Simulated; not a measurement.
# Sn_Ti (0) in a 96-atom cell of TiAl2O5 (Cmcm), part 2 of 2

Wanted: the geometry of Sn_Ti at charge 0 in TiAl2O5 (Cmcm), and the states that it brings. We take a cell of 96 host atoms with 1 Ti taken out and 1 Sn put in.

Plane-wave PAW DFT, LDA; relaxation and single points of a defect supercell.

So far: Set-up; Relaxing the atoms, LDA.

### Step 3. Single point on the relaxed structure

Level of this step: plane-wave PAW DFT, LDA; single point of a neutral defect supercell on the structure relaxed with LDA.

This run also reports how far each state near the gap is spread.

q0.point/input.yaml

```yaml
crystal:
  checkpoint: "../q0.relax.run"
  host: checkpoint
basis:
  ecutwfc: 420
  xc_grid: 2
hamiltonian:
  xc: lda
kpoints:
  mp_grid: { grid: [1, 1, 1] }
scf:
  occupations: { method: fixed }
  max_iter: 60
output:
  forces: true
  eigenvalues: true
  charged_corrections:
    epsilon: [4.01, 4.02, 4.4]
    static_epsilon: [10.08, 9.29, 21.4]
    defect_position: [0.438488, 0.315463, 0.25]
  eigenstates: { localisation: true }
  populations: true
  band_densities: [{ bands: [v1, v1] }, { bands: [c1, c1] }]
  write_density: true
  write_potential: true
  volumetric_format: npy
checkpoint:
  write: "../q0.point.run"
  compress: false
  write_wavefunctions: false
  write_every: 100000
```

Started as:

```console
dft run input.yaml --threads 4 --pin off --max-ram 6594MiB --backend cpu --events-out ev --progress --plain --runs-dir out
```

Numbers of over 12 decimals in the logs are rounded to 6 here.

Log:

```text
[...]
crystal.checkpoint: the structure is that of <dir>, a `relax` run, at its step 6: its result, under lda at a charge of 0 e; 96 atoms read, 0 with a starting moment; no density is read with it (checkpoint.read); crystal.structure_sha256 for this input is
[...]
Crystal: 96 atoms, lattice volume = 948.387 Å³
Basis set: ecut = 420 eV, 18519 PW (Γ), exchange–correlation on 144×144×128 points (8 copies of the dense FFT grid, shifted against one another)
Bands: 385, of which v1, the nominal top of the filled ones, is band 289 counted from 1 (288 counted from 0)
Symmetry: 1 space group operations
[...]
k-points: 1
[...]
SCF iter   1: F=—  HF=-78603.845333 eV  |F-HF|=—  |Δ(HF+E_count)|=         —  Δρ=1.82e-2  dr2=2.85e0  ethr=1.77e-3  ⟨swp⟩=5.0  Hψ=1339  notcnv=0  defer=93
[...]
SCF iter  11: F=-78603.135768 eV  HF=-78603.135768 eV  |F-HF|=7.29e-9  |Δ(HF+E_count)|=   7.25e-9  Δρ=1.27e-6  dr2=1.60e-8  ethr=1.73e-11  ⟨swp⟩=21.0  Hψ=3540  notcnv=0
SCF 1 converged in 11 iterations: F = -78603.135768 eV  dr2 = 1.60e-8
[...]
SCF converged after 11 iterations
Free energy (F): -78603.135768 eV
[...]
Internal energy: -78603.135768 eV  (E = F + TS)
E sigma→0 (E₀):  -78603.135768 eV
Fermi energy:    7.038779 eV
[...]
--- Forces (eV/Å), atoms counted from 1 ---
  atom   1  Ti    -0.00154451    -0.00178863     0.00014074
  atom   2  Ti    -0.01136552     0.00056806     0.00187845
  [... 10 atoms left out ...]
  atom  13  O      0.00460753     0.00452310     0.00252470
  [... 19 atoms left out ...]
  atom  33  Sn    -0.00676427     0.00119803     0.00255195
  [... 1 atom left out ...]
  atom  35  Al     0.00375965     0.00313047    -0.00007505
  [... 1 atom left out ...]
  atom  37  Al     0.00334538     0.00181371     0.00027057
  atom  38  Al     0.00555526     0.00083749    -0.00250929
  atom  39  O     -0.00080619    -0.00627511    -0.00080637
  [... 2 atoms left out ...]
  atom  42  O     -0.00192712    -0.00258287     0.00444749
  atom  43  O     -0.00447550     0.00018375    -0.00718273
  [... 1 atom left out ...]
  atom  45  O      0.00226615     0.00006836    -0.00178157
  [... 1 atom left out ...]
  atom  47  O     -0.00086957    -0.00330021     0.00970764
  [... 49 atoms left out ...]
  max |Σ_I F_I| component: 1.68e-5 eV/Å
--- Band table (eV) ---
[...]
--- Löwdin populations: 96 sites ---
  site symbol       q [e]
     0     Ti     10.6096
     1     Ti     10.6023
  [... 10 atoms left out ...]
    12      O      6.6907
  [... 19 atoms left out ...]
    32     Sn     12.2182
  [... 1 atom left out ...]
    34     Al      1.7762
  [... 1 atom left out ...]
    36     Al      1.7761
    37     Al      1.7809
    38      O      6.7799
  [... 2 atoms left out ...]
    41      O      6.7800
    42      O      6.8043
  [... 1 atom left out ...]
    44      O      6.6904
  [... 1 atom left out ...]
    46      O      6.8044
  [... 49 atoms left out ...]
  spilling = 0.006310 (of n_electrons = 578.000000)
--- Band densities, each state counted as filled ---
  window                                       electrons  max residual (eV)  cut levels
  bands: [v1, v1]                               2.000000             1.6e-9           0
  bands: [c1, c1]                               2.000000             9.9e-5           0
```

Run time: 21 s. Hardware: 4 threads of Arm Neoverse V1, shared host; peak memory 1.3 GiB.

States next to the filling edge at the first k-point, on the run's own zero (eigenstates.tsv). The participation number counts the atoms that a state is spread over, of 96; bands count from 0.

```
spin  band  energy (eV)  occupation  participation  largest share on  share
both   283        6.642        2.00           37.9               O90   0.05
both   284        6.725        2.00           41.3               O15   0.05
both   285        6.745        2.00           41.3               O95   0.04
both   286        6.787        2.00           34.4               O43   0.07
both   287        6.843        2.00           32.7               O43   0.08
both   288        7.039        2.00           51.1               O60   0.04
both   289       10.100        0.00           16.2               Ti2   0.10
both   290       10.309        0.00           11.2              Ti81   0.14
both   291       10.365        0.00            9.7              Ti18   0.20
both   292       10.447        0.00           11.2              Ti65   0.18
both   293       10.447        0.00            8.6              Ti65   0.23
```

Under LDA at the zone centre alone, the highest filled state is spread over 51 of 96 atoms, and the lowest empty one, 3.06 eV above it, is spread over 16 of 96 atoms.

Löwdin populations of the atoms near the centre, and their excess over far atoms of the same element, which can also hold differences between inequivalent host sites (the log counts sites from 0):

```
atom  distance from the centre (Å)  electrons  excess
Sn33                          0.01     12.218       -
 O47                          1.93      6.804   0.107
 O43                          1.93      6.804   0.107
 O45                          2.03      6.690  -0.007
 O13                          2.03      6.691  -0.007
 O42                          2.11      6.780   0.082
 O39                          2.12      6.780   0.082
Al37                          3.01      1.776  -0.013
```

Smooth density of the highest filled band in the ac plane at fractional y = 0.314, through the centre, with atoms of Ti and Al and O and Sn within 0.45 Å of it.

Ten steps, logarithmic in the rise over the least value, from '0' (0.00 × 1e-2 Å⁻³) to '9' (2.78 × 1e-2 Å⁻³), each cell a mean:
```
210001368621000137962100012686
100000279510000027961000002796
100000257510010036851000003685
001210023200232013430023201343
013430001001453001100145300010
002310000000342000000023200000
013430000001453000000145300000
002320012101343002210134300221
101110145410121025641011102564
100000268510000037961000003795
200001279610000127962000002696
210001256520000136752100012565
111111123210000013331111111232
012211000000000000110112110000
011220000000111000000112100000
000000000001111000000000000110
013310011000121000110023200121
013310000000342000000023200010
013420011000242000100024300121
001100011000111000100001100121
001110000001111000000011100000
012221000000000000000112110000
111211111100000011211112111111
211111244310000024542111112343
```
Columns run along a (10.7 Å), rows up along c (9.5 Å). Atoms in or near the plane, at fractional coordinates: Ti at (0.10, 0.25), Al at (0.12, 0.94), Al at (0.12, 0.56), O at (0.27, 0.93), O at (0.27, 0.57), O at (0.09, 0.75), Sn at (0.44, 0.25), O at (0.60, 0.93), O at (0.60, 0.57), O at (0.42, 0.75), Ti at (0.77, 0.25), Al at (0.79, 0.94), Al at (0.79, 0.56), O at (0.94, 0.93) and more.

Smooth density of the lowest empty band in the ac plane at fractional y = 0.314, through the centre, with atoms of Ti and Al and O and Sn within 0.45 Å of it.

Ten steps, logarithmic in the rise over the least value, from '0' (0.000 Å⁻³) to '9' (0.064 Å⁻³), each cell a mean:
```
200001232421000123232100012323
200000244520000035442000002444
000000010100000001010000000101
110001100011000110001000011000
110001100111000111011100011101
000000000000000000000000000000
100000100010000110001000001000
110001100111000111011100011001
000000000000000000000000000000
100000132310000023231000001323
200001344521000135442100013434
100001110211000122011000001101
000000000000000000000000000000
000000000000000000000000000000
121022100000000000001210121000
455255200000000000003552553101
589897300000000000004798974101
269994100000000000001699951000
489996200000000000003799973101
477686300000000000013675764101
343133200000000000002331342101
010001000000000000000100010000
000000000000000000000000000000
000000100110000011000000000000
```
Columns run along a (10.7 Å), rows up along c (9.5 Å). Atoms in or near the plane, at fractional coordinates: Ti at (0.10, 0.25), Al at (0.12, 0.94), Al at (0.12, 0.56), O at (0.27, 0.93), O at (0.27, 0.57), O at (0.09, 0.75), Sn at (0.44, 0.25), O at (0.60, 0.93), O at (0.60, 0.57), O at (0.42, 0.75), Ti at (0.77, 0.25), Al at (0.79, 0.94), Al at (0.79, 0.56), O at (0.94, 0.93) and more.

Valence density in the ac plane at fractional y = 0.314, through the centre, with atoms of Ti and Al and O and Sn within 0.45 Å of it. It is the smooth field of the valence electrons, not physical close to the nuclei.

Values in units of 1e0 e/Å³, 13 rows by 16 columns, each cell a mean:
```
0.7 0.1 0.2 1.7 5.3 1.6 0.2 0.1 0.8 4.7 3.0 0.3 0.1 0.4 3.1 4.6
0.4 0.2 0.2 0.9 2.5 0.8 0.3 0.2 0.5 2.2 1.5 0.3 0.2 0.3 1.6 2.3
0.3 1.5 1.0 0.2 0.2 0.2 1.2 1.6 0.3 0.2 0.2 0.6 1.7 0.5 0.2 0.2
0.4 2.0 1.3 0.2 0.1 0.2 1.5 2.1 0.4 0.2 0.2 0.8 2.3 0.7 0.2 0.2
0.3 0.4 0.3 0.6 1.4 0.5 0.3 0.4 0.4 1.3 0.9 0.3 0.4 0.3 1.0 1.3
0.7 0.1 0.2 1.8 5.7 1.7 0.2 0.1 0.9 5.1 3.2 0.4 0.1 0.4 3.4 5.0
0.3 0.2 0.2 0.5 1.3 0.5 0.2 0.2 0.3 1.2 0.8 0.2 0.2 0.2 0.8 1.1
0.1 0.2 0.2 0.1 0.1 0.1 0.2 0.2 0.1 0.1 0.1 0.2 0.3 0.2 0.1 0.1
0.3 1.4 0.8 0.2 0.2 0.2 1.0 1.4 0.3 0.2 0.2 0.4 1.5 0.5 0.2 0.2
1.3 7.6 4.7 0.5 0.7 0.6 6.0 9.3 1.0 0.6 0.6 2.5 8.3 2.8 0.7 0.8
0.4 2.6 1.5 0.3 0.3 0.3 1.8 2.7 0.4 0.3 0.3 0.8 2.9 0.9 0.3 0.3
0.1 0.2 0.2 0.1 0.1 0.1 0.2 0.3 0.1 0.1 0.1 0.2 0.3 0.1 0.1 0.1
0.2 0.2 0.2 0.3 0.6 0.3 0.2 0.2 0.2 0.6 0.4 0.2 0.3 0.2 0.4 0.5
```
Columns run along a (10.7 Å), rows up along c (9.5 Å). Atoms in or near the plane, at fractional coordinates: Ti at (0.10, 0.25), Al at (0.12, 0.94), Al at (0.12, 0.56), O at (0.27, 0.93), O at (0.27, 0.57), O at (0.09, 0.75), Sn at (0.44, 0.25), O at (0.60, 0.93), O at (0.60, 0.57), O at (0.42, 0.75), Ti at (0.77, 0.25), Al at (0.79, 0.94), Al at (0.79, 0.56), O at (0.94, 0.93) and more.

From the caveats of place-levels on the LDA run of this state at the zone centre alone, each cut to its opening words:

- charge 0: its only k-point is the zone centre, where a defect's energies can be off by tenths of an eV or more
- charge 0: its displacements don't fall off away from the defect: farther atoms stand 0.016 Å off the host's places

### Step 4. Results

```
charge                                                                 : 0
total moment                                                           : none, the run has no spin polarisation
energy gained in the first finished relaxation of this state as set up : 6.71 eV, from the randomly displaced start
largest displacement from the ideal sites                              : 0.11 Å
neighbours of Sn33                                                     : O 1.93, O 1.93, O 2.03, O 2.03, O 2.11, O 2.11 Å
move of Sn33 off its site                                              : 0.02 Å
highest filled state at the first k-point                              : spread over 51 of 96 atoms
lowest empty state at the first k-point                                : 3.06 eV above it, spread over 16 of 96 atoms
```

At charge 0 the cell relaxes by 6.71 eV from its start (a figure that depends in part on that start) in its first finished relaxation; after the last one (LDA) atoms stand up to 0.11 Å from the ideal sites; at the first k-point the highest filled state is spread over 51 of 96 atoms and the lowest empty one lies 3.06 eV above it. place-levels (LDA) holds charge 0 at 0 μB, and puts (+1/0) at 0.00 eV (with band filling) and (0/−1) at 3.01 eV (with band filling) above the valence top, with a gap of 3.01 eV. The energy fell by 6.713 eV from the randomly displaced start; against the sites as typed, O43 ends farthest off, by 0.11 Å, once the mean shift is taken out. What this leaves open: sampling at the zone centre alone can move energies of charged and open-shell states by tenths of an eV or more in cells of this size; LDA makes the gap too small and tends to spread out bound carriers; spin–orbit coupling, which can matter with heavy atoms, is left out.

[Logs are printed without paths, hosts, clocks, repeated set-up lines and the standing remarks that a program may print on its own settings, such as how far it seeks lower states.]

[Hosts, paths, dates, database ids (printed as entryN), source tags and the programs' standing remarks are cut or masked in the printed files.]

[A defect's name tells the site on which it was built; relaxed atoms can leave that site.]

[For some hosts the program warned that the k-mesh of the response run may be too coarse for force constants and the static dielectric constant; such warnings are not shown here.]
